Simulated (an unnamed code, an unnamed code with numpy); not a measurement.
Computed results, one entry a study.

### Carriers in In2O3

The structure is trigonal, space group R-3c (No. 167). Conventional cell: a = 5.513 Å, b = 5.513 Å, c = 14.535 Å, α = 90.00°, β = 90.00°, γ = 120.00°. Nearest to In lie 6 O at 2.13 to 2.26 Å. Nearest to O lie 4 In at 2.13 to 2.26 Å. Farther neighbours and most contacts between anions are not listed.

```xyz
10
Lattice="2.7563 1.5914 4.8451 -2.7563 1.5914 4.8451 0.0000 -3.1827 4.8451" Properties=species:S:1:pos:R:3 pbc="T T T"
In    0.0000    0.0000    5.1954
In    0.0000    0.0000    2.0723
In    0.0000    0.0000    9.3399
In    0.0000    0.0000   12.4630
O    -1.1254    1.5914    8.4789
O    -0.8154   -1.7703    8.4789
O     1.9409    0.1790    8.4789
O     1.1254   -1.5914    6.0564
O     0.8154    1.7703    6.0564
O    -1.9409   -0.1790    6.0564
```

```yaml
method: DFT PBEsol, scalar-relativistic, plane waves, PAW; PAW set soft_1
program: the unnamed code and the unnamed code with numpy post-processing
settings_of_one_run: cutoff 600 eV, 6×6×6 k-mesh, fixed occupations, PAW set soft 1
cost: 7 runs, 1.7 min in all on 4 threads of Arm Neoverse V2, shared host (the runs of this entry)
notes: Semilocal functionals usually give gaps that are too small, and light masses that are too light along with them. Spin–orbit coupling is left out, which can shift and split bands of the heavier elements.
gap: 1.111 eV, indirect
valence_band_maximum: k = (0.03, 0.03, 0.32)
conduction_band_minimum: Γ
electron_masses_m: 0.15, 0.152, 0.152
hole_masses_m: 1.58, 3.66, 28.4
hole_valleys: 6
seebeck_coefficient_at_300_k_p_type_1e19_cm_minus3_x_y_z: 599, 599, 600 µV/K
```

In2O3 has an indirect gap of 1.11 eV at this level, from k = (0.03, 0.03, 0.32) to Γ, with conductivity masses of 0.15 mₑ (from the curvature) for electrons and 3.2 mₑ for holes. The conduction valley is nearly isotropic.

[Launcher and loader lines and one remark on files are left out of these logs.]

[Logs are printed without paths, hosts, clocks, repeated set-up lines and the standing remarks that a program may print on its own settings, such as how far it seeks lower states.]

[Hosts, paths, dates, database ids (printed as entryN), source tags and the programs' standing remarks are cut or masked in the printed files.]
